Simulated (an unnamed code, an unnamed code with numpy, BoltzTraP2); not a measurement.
# RaF2: Seebeck coefficient, 300 K against p-type doping, fitted and tested on a withheld row

The database entry behind the starting cell is an old determination (1936), so it need not match the best structure at ambient conditions.

System: RaF2, 1 Ra and 2 F in the cell, space group Fm-3m. Cell as run: a = 4.503, b = 4.503, c = 4.503 Å, angles 60.0, 60.0, 60.0°, 3 atoms. From the study “Band extrema and thermoelectric coefficients of RaF2”.

Method: DFT PBE, scalar-relativistic, plane waves, PseudoDojo norm-conserving pseudopotentials (unnamed code). Settings shared by all rows: cutoff 1142.88 eV, Gaussian occupations. Semilocal functionals usually give gaps that are too small, and light masses that are too light along with them. Spin–orbit coupling is left out, which can shift and split bands of the heavier elements. The cell is held at the given size, where this functional leaves a pressure of 1.7 GPa; gaps, masses and elastic constants belong to that cell.

Boltzmann transport in rigid bands with a constant relaxation time, without phonon drag. Mean of the diagonal.

Results; the value marked ? is withheld:

```tsv
p-type doping (cm⁻³)	Seebeck coefficient, 300 K (μV/K)
1.000e17	1082.3
1.000e18	883.8
3.000e18	?
1.000e19	685.4
3.000e19	590.8
1.000e20	487.2
3.000e20	393.0
1.000e21	290.6
```

Q: What Seebeck coefficient, 300 K should the row at p-type doping = 3.000e18 cm⁻³ hold? Fit a suitable law to the other rows.

**Law.** For a non-degenerate semiconductor the Seebeck coefficient moves by (k/e) ln 10 = 198 μV/K for each decade of carriers, a straight line in log10 n. Only rows with |S| over 200 μV/K (a picked bound, near the onset of degeneracy) and past any maximum of |S| are used. In symbols, S = c0 + c1 log10 n, with Seebeck coefficient, 300 K in μV/K.

**Fit.** Least squares on 7 rows: the means are 19.2791 for log10 n and 630.443 for the value; the sums about the means are Sxx = 11.8636 and Sxy = -2349.61. So c1 = Sxy/Sxx = -198.052 and c0 = 630.443 − c1 × 19.2791 = 4448.72.

```tsv
p-type doping (cm⁻³)	log10 n	computed	fit	computed − fit
1.000e17	17	1082.3	1081.84	0.46
1.000e18	18	883.8	883.78	0.02
1.000e19	19	685.4	685.73	-0.33
3.000e19	19.477	590.8	591.26	-0.46
1.000e20	20	487.2	487.68	-0.48
3.000e20	20.477	393.0	393.21	-0.21
1.000e21	21	290.6	289.63	0.97
```

The slope is -198 μV/K a decade, 100 % of the non-degenerate 198.

**Prediction.** At p-type doping = 3.000e18 cm⁻³, log10 n = 18.477, so the law predicts 789.31 μV/K. The computed value is 789.2 μV/K, 0.11 below the prediction (under 0.1 % of it). The row lies between fitted rows, so this is an interpolation. The miss is smaller than the rms residual of the fit, 0.50.

Measured cost of this study's runs, whether or not they are used above (unnamed code, PBE, RaF2, 3 atoms, k-mesh 6×6×6, cutoff 1142.9 eV), all on 4 threads of Intel Xeon Platinum 8375C at 2.90GHz (Ice Lake), shared host:

| run | dense mesh | runs | wall time |
| --- | --- | --- | --- |
| SCF | – | 2 | 1.3 to 1.6 s each |
| SCF, dense-mesh levels and bands, from a saved state | 16×16×16 | 1 | 14 s |
| SCF and states at listed k-points, from a saved state | – | 3 | 2.4 to 7.4 s each |

Each time is that of one step. Some steps read the files of earlier runs, which need not all be listed here.

[Launcher and loader lines and one remark on files are left out of these logs.]

[Logs are printed without paths, hosts, clocks, repeated set-up lines and the standing remarks that a program may print on its own settings, such as how far it seeks lower states.]

[Hosts, paths, dates, database ids (printed as entryN), source tags and the programs' standing remarks are cut or masked in the printed files.]
